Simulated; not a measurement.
# Angle-resolved view of monolayer T-HfS2, part 3 of 3

Wanted: the bands by layer, the work function or ionisation potential, and valence spectra of monolayer T-HfS2.

DFT, PBEsol, plane-wave PAW, default files, scalar-relativistic (the session's first sound run).

So far, gap on the k-mesh (eV): step 2 (relaxing the atoms) 1.25; step 3 (bands by layer) 1.26.

### 4. With spin–orbit coupling

This step: DFT, PBEsol, plane-wave PAW, default files, with spin-orbit coupling.

Spin–orbit coupling splits and shifts levels of heavy atoms, so the bands are solved again with spinors.

Contents of input.yaml:

```yaml
crystal:
  lattice:
    - [3.6396641799, 0.0, 0.0]
    - [-1.81983209, 3.1520416411, 0.0]
    - [0.0, 0.0, 17.8588062143]
  atoms:
    - { symbol: S, position: [0.3333333333, 0.6666666667, 0.5796403915] }
    - { symbol: Hf, position: [0.0, 0.0, 0.5] }
    - { symbol: S, position: [0.6666666667, 0.3333333333, 0.4203596085] }
kpoints:
  mp_grid: { grid: [12, 12, 1] }
  band_path:
    path:
      - [0.3333333333333, 0.3333333333333, 0.0]
      - [0.0, 0.0, 0.0]
      - [0.5, 0.0, 0.0]
      - [0.3333333333333, 0.3333333333333, 0.0]
    npoints: 20
scf:
  occupations: { method: fermi_dirac, width: 0.02 }
  n_extra_bands: 16
hamiltonian:
  xc: pbesol
  pseudopotentials: { kind: paw_fr }
output:
  forces: true
  write_potential: true
  volumetric_format: []
  fatbands: true
magnetization:
  noncollinear: true
  spin_orbit: true
```

Run with:

```
$ dft run input.yaml --threads 4 --pin off --max-ram 10240MiB --backend cpu --events-out ev --progress --plain --runs-dir out
```

Numbers of over 12 decimals in the logs are rounded to 6 here.

The log of the run:

```text
[...]
non-collinear run that drives no moment, with spin-orbit: no starting moment large enough to seed its density (crystal.atoms[].spin), no starting occupations that ask for one, no magnetisation constraint and no magnetic field, so the semilocal B_xc is pinned to zero
Crystal: 3 atoms, lattice volume = 204.883 Å³
Basis set: ecut = 420 eV, 3923 PW (Γ), exchange–correlation on 50×50×240 points (8 copies of the dense FFT grid, shifted against one another)
Bands: 54, of which v1, the nominal top of the filled ones, is band 38 counted from 1 (37 counted from 0)
Symmetry: 12 space group operations + 12 with time reversal
[...]
k-points: 19 of 144
Projection manifold: j_resolved (fully-relativistic pseudo-atomic orbitals)
[...]
SCF iter   1: F=—  HF=-17391.593340 eV  |F-HF|=—  |Δ(HF+E_count)|=         —  Δρ=2.91e-2  dr2=2.68e0  dr2_m=0.00e0 (ungated)  ethr=3.10e-3  |M|=0.00e0 ∫|m|=0.00e0 μB  |m|>n=0.0e0 m-floor=0.0e0 τ_xc=0.0e0  β_m=0.30  ⟨swp⟩=8.1  Hψ=2861  notcnv=0  defer=66
[...]
spin=Noncollinear: Resta preconditioning applied to the charge; magnetization (m_x, m_y, m_z) channels mix plain (no charge-response kernel on spin).
SCF iter   2: F=—  HF=-17390.945310 eV  |F-HF|=—  |Δ(HF+E_count)|=   6.48e-1  Δρ=1.63e-2  dr2=6.93e-1  dr2_m=0.00e0 (ungated)  ethr=3.10e-3  |M|=0.00e0 ∫|m|=0.00e0 μB  |m|>n=0.0e0 m-floor=0.0e0 τ_xc=0.0e0  β_m=0.44  ⟨swp⟩=2.5  Hψ=788  notcnv=0  defer=192
[...]
SCF iter   9: F=-17390.753680 eV  HF=-17390.753680 eV  |F-HF|=1.14e-8  |Δ(HF+E_count)|=   1.75e-7  Δρ=2.60e-6  dr2=1.61e-8  dr2_m=0.00e0 (ungated)  ethr=2.63e-10  |M|=0.00e0 ∫|m|=0.00e0 μB  |m|>n=0.0e0 m-floor=0.0e0 τ_xc=0.0e0  ⟨swp⟩=22.7  Hψ=4836  notcnv=0
SCF 1 converged in 9 iterations: F = -17390.753680 eV  dr2 = 1.61e-8
[...]
SCF converged after 9 iterations
Magnetization: |M| = 0.0000 μB,  M = (+0.0000, +0.0000, +0.0000) μB
Absolute magnetization: 0.0000 μB (∫|m|)
  site 0: m = (+0.0000, +0.0000, +0.0000) μB, |m| = 0.0000 μB  (R = 1.05 Å)
  site 1: m = (+0.0000, +0.0000, +0.0000) μB, |m| = 0.0000 μB  (R = 1.05 Å)
  site 2: m = (+0.0000, +0.0000, +0.0000) μB, |m| = 0.0000 μB  (R = 1.05 Å)
Free energy (F): -17390.753680 eV
[...]
Internal energy: -17390.753680 eV  (E = F + TS)
E sigma→0 (E₀):  -17390.753680 eV
Fermi energy:    -0.757514 eV
[...]
--- Forces (eV/Å), atoms counted from 1 ---
  atom   1  S     -0.00000000     0.00000000     0.03001170
  atom   2  Hf    -0.00000000     0.00000000     0.00000000
  atom   3  S      0.00000000    -0.00000000    -0.03001170
  max |Σ_I F_I| component: 4.63e-18 eV/Å
--- Band table (eV; the first three rows and the last of 19) ---
  k-point 0: bands = [... 34 lower, -1.4827, -1.4827, -1.3422, -1.3422, 0.5515, 0.5515, 0.5880, 0.5880, ... 12 higher]
  k-point 1: bands = [... 34 lower, -1.9220, -1.9220, -1.6085, -1.6085, 0.6087, 0.6087, 0.8321, 0.8321, ... 12 higher]
  k-point 2: bands = [... 34 lower, -2.0354, -2.0354, -1.8198, -1.8198, 0.4746, 0.4746, 1.3586, 1.3586, ... 12 higher]
  k-point 18: bands = [... 34 lower, -3.2427, -3.2427, -3.1484, -3.1484, 1.2581, 1.2581, 2.1142, 2.1142, ... 12 higher]
```

The job ended after 44 s (4 threads of Intel Xeon 6975P-C (Granite Rapids), shared host; peak memory 1.3 GiB; 2.9 min of CPU time).

Numbers from this step:

```yaml
free_energy: -17390.7537 eV
fermi_energy: -0.7575 eV
gap_on_the_k_mesh: 1.196 eV
gap_on_the_path: 1.196 eV
least_direct_gap_on_the_path: 1.894 eV
valence_top_on_path: 0 eV
ionisation_potential_upper_face: 6.319 eV
upper_vacuum_level_less_the_lowest_empty_level_kohn_sham_affinity: 5.123 eV
ionisation_potential_lower_face: 6.319 eV
```

Electronic bands along the path, in eV, zero at the valence-band maximum; v1 is the highest filled band, c1 the lowest empty one:

```csv
point,v4,v3,v2,v1,c1,c2,c3,c4
K,-1.90,-1.90,-1.81,-1.81,2.60,2.60,3.46,3.46
halfway,-1.65,-1.65,-0.58,-0.58,2.29,2.29,2.60,2.60
Γ,-0.14,-0.14,0.00,0.00,1.89,1.89,1.93,1.93
halfway,-1.01,-1.01,-0.54,-0.54,1.57,1.57,3.20,3.20
M,-1.38,-1.38,-1.10,-1.10,1.20,1.20,3.86,3.86
halfway,-1.95,-1.95,-1.40,-1.40,2.01,2.01,3.63,3.63
K,-1.90,-1.90,-1.81,-1.81,2.60,2.60,3.46,3.46
```

Side by side:

```csv
quantity,this run,base run,difference
"ionisation potential, upper face (eV)",6.3192,6.39,-0.0708
upper vacuum level less the lowest empty level (Kohn–Sham affinity) (eV),5.1232,5.128,-0.00480
gap on the k-mesh (eV),1.1960,1.2620,-0.0660
```

The two runs differ clearly in the gap on the k-mesh: 1.20 eV against 1.26 eV.

### 5. Other settings: hamiltonian.hubbard and scf.lower_state_search = "off"

This step: DFT, PBEsol, plane-wave PAW, default files, scalar-relativistic; changed: hamiltonian.hubbard = {"sites": [{"species": "Hf", "l": "d", "u_eff": 4.0}], "double_counting": "fll"}, scf.lower_state_search = "off".

Some settings are changed to see whether the read-outs move.

Contents of input.yaml:

```yaml
crystal:
  lattice:
    - [3.6396641799, 0.0, 0.0]
    - [-1.81983209, 3.1520416411, 0.0]
    - [0.0, 0.0, 17.8588062143]
  atoms:
    - { symbol: S, position: [0.3333333333, 0.6666666667, 0.5796403915] }
    - { symbol: Hf, position: [0.0, 0.0, 0.5] }
    - { symbol: S, position: [0.6666666667, 0.3333333333, 0.4203596085] }
kpoints:
  mp_grid: { grid: [12, 12, 1] }
scf:
  occupations: { method: fermi_dirac, width: 0.02 }
  n_extra_bands: 8
  lower_state_search: "off"
hamiltonian:
  xc: pbesol
  pseudopotentials: { kind: paw }
  hubbard: { sites: [{ species: Hf, l: d, u_eff: 4.0 }], double_counting: fll }
output:
  forces: true
  write_potential: true
  volumetric_format: []
  dos:
    projected: true
    de: 0.05
    e_range: [-30, 12]
    method: { smearing: { sigma: 0.12, scheme: gaussian } }
```

The log of the run:

```text
S: projections on atomic orbitals take those of the free atom [Ne] 3s2 3p4, of charge +0.00 (hamiltonian.pseudopotentials.projection_atoms); the dataset's partial waves leave at most 1.6e-7 of an orbital's norm unspanned inside its sphere
Hf: projections on atomic orbitals take those of the free atom [Kr 4d10] 4f14 5s2 5p6 5d2 6s2, of charge +0.00 (hamiltonian.pseudopotentials.projection_atoms); the dataset's partial waves leave at most 4.9e-5 of an orbital's norm unspanned inside its sphere
[...]
Crystal: 3 atoms, lattice volume = 204.883 Å³
Basis set: ecut = 420 eV, 3923 PW (Γ), exchange–correlation on 50×50×240 points (8 copies of the dense FFT grid, shifted against one another)
Bands: 27, of which v1, the nominal top of the filled ones, is band 19 counted from 1 (18 counted from 0)
Symmetry: 12 space group operations
[...]
k-points: 19 of 144
[...]
SCF iter   1: F=—  HF=-17370.079839 eV  |F-HF|=—  |Δ(HF+E_count)|=         —  Δρ=3.51e-2  dr2=4.37e0  ethr=3.10e-3  ⟨swp⟩=7.6  Hψ=2774  notcnv=0
[...]
SCF iter   8: F=-17368.862085 eV  HF=-17368.862085 eV  |F-HF|=2.75e-8  |Δ(HF+E_count)|=   3.54e-6  Δρ=6.37e-6  dr2=8.39e-8  ethr=2.63e-10  ⟨swp⟩=18.2  Hψ=4989  notcnv=0
SCF 1 converged in 8 iterations: F = -17368.862085 eV  dr2 = 8.39e-8
[...]
SCF converged after 8 iterations
Free energy (F): -17368.862085 eV
[...]
Internal energy: -17368.862085 eV  (E = F + TS)
E sigma→0 (E₀):  -17368.862085 eV
Fermi energy:    -0.468519 eV
[...]
--- Forces (eV/Å), atoms counted from 1 ---
  atom   1  S     -0.00000000     0.00000000     0.32637815
  atom   2  Hf    -0.00000000    -0.00000000     0.00000000
  atom   3  S      0.00000000    -0.00000000    -0.32637815
  max |Σ_I F_I| component: 9.25e-18 eV/Å
--- Band table (eV; the first three rows and the last of 19) ---
  k-point 0: bands = [... 15 lower, -4.0566, -2.2290, -1.4207, -1.4207, 1.3390, 1.3390, 1.8923, 3.9396, ... 4 higher]
  k-point 1: bands = [... 15 lower, -4.0207, -2.0582, -1.8884, -1.5823, 1.3174, 1.5614, 2.0648, 3.8981, ... 4 higher]
  k-point 2: bands = [... 15 lower, -3.9311, -2.8421, -1.9221, -1.8144, 1.1222, 2.0565, 2.4378, 3.5349, ... 4 higher]
  k-point 18: bands = [... 15 lower, -4.7276, -3.2258, -3.1895, -3.1895, 2.0546, 2.7797, 2.7797, 4.4436, ... 4 higher]
Occupation matrices written to <dir>
```

Elapsed: 2.3 s, on 4 threads; peak memory 0.65 GiB.

This step gave:

* free energy: -17368.8621 eV
* Fermi energy: -0.4685 eV
* gap on the k-mesh: 1.919 eV
* share of occupied states in no projected shell: 0.0055 of the occupied states in the window
* ionisation potential, upper face: 6.476 eV
* upper vacuum level less the lowest empty level (Kohn–Sham affinity): 4.557 eV
* ionisation potential, lower face: 6.476 eV

Maxima picked by a test of local sharpness, so broad peaks and shoulders can be missing; peaks within 0.45 eV of a curve's cut are left out. Valence peaks, by row:

```csv
photon energy (eV),binding energy (eV),height (% of the maximum within 13 eV),main shell,its share (%)
21.2,3.248,89.12,S 3p,68.27
21.2,2.348,100,S 3p,57.86
21.2,1.198,65.37,S 3p,86.07
21.2,0.4978,50.13,S 3p,91.35
150,12.5,100,Hf 4f,97.77
150,3.248,10.9,S 3p,93.02
150,2.098,11.39,S 3p,93.42
150,1.198,9.773,S 3p,95.99
150,0.4978,7.871,S 3p,97
1487,12.5,100,Hf 4f,98.85
5415,12.5,100,Hf 4f,93.41
5415,3.298,8.27,Hf 5d,61.54
5415,2.398,10.03,Hf 5d,79.51
9252,12.5,100,Hf 4f,84.88
9252,11.35,57.4,S 3s,75.13
9252,3.298,14.67,Hf 5d,57.94
9252,2.398,16.72,Hf 5d,79.68
9252,1.398,5.915,Hf 5d,50.7
```

Spectra as before, but with a recipe of its own (widths, and in some runs the light), which changes peak heights and what is resolved: Gaussian 0.1 eV, Lorentzian 0.1 eV plus 0.05 times the binding energy, linear light, analyser at 0°, emission 75° from the normal, Fermi edge at 300 K; some photon energies differ too.

Side by side:

```csv
quantity,this run,base run,difference
"ionisation potential, upper face (eV)",6.4763,6.39,0.0863
upper vacuum level less the lowest empty level (Kohn–Sham affinity) (eV),4.5574,5.128,-0.571
gap on the k-mesh (eV),1.9189,1.2620,0.657
```

One result that differs is the gap on the k-mesh, 1.92 eV against 1.26 eV.

The ionisation potential, upper vacuum level less the lowest empty level (Kohn–Sham affinity) and gap on the k-mesh move by 0.66 eV at most against the base run.

### 6. Outcome

| Item | Value |
| --- | --- |
| ionisation potential | 6.39 eV |
| electron affinity (Kohn–Sham) | 5.13 eV |

The valence top of monolayer T-HfS2 lies 6.39 eV below the vacuum and the lowest empty level 5.13 eV without spin–orbit coupling (6.32 and 5.12 eV with it). The gap on the path is indirect, from Γ to M; with spin–orbit coupling it is indirect, from Γ to M, 1.20 eV. At 21.2 eV the valence spectrum has its highest listed peaks within 9.75 eV at 0.5 eV (S 3p), 1.2 eV (S 3p), 2.4 eV (Hf 5d) and 3.3 eV (Hf 5d). At 1486.7 eV the valence spectrum has its highest listed peak within 13 eV at 11.8 eV (Hf 4f). The shell named is the one with most of the intensity, cross sections included, not always the one with most states there. In the main run, from 1486.7 eV towards hard X-rays the S 3s share grows by 12 points, as its cross section falls more slowly with photon energy than those of the shells it gains on. With spin-orbit coupling on, the ionisation potential moves from 6.39 to 6.32 eV. The structure comes from a computed Materials Project entry, not from a measurement. The in-plane lattice is the parent's, not this functional's own, and band edges are sensitive to such strain. Semilocal functionals put filled localised shells such as Hf 4f too near the top of the filled states. The affinity uses the Kohn–Sham gap, which is too small, so the true affinity is lower and the true ionisation potential usually higher.

[Logs are printed without paths, hosts, clocks, repeated set-up lines and the standing remarks that a program may print on its own settings, such as how far it seeks lower states.]

[Hosts, paths, dates, database ids (printed as entryN), source tags and the programs' standing remarks are cut or masked in the printed files.]

[Maps of the electrostatic potential energy from the program leave out the sawtooth potential of an applied field or a dipole correction, so their vacuum need not be flat; work functions include it.]
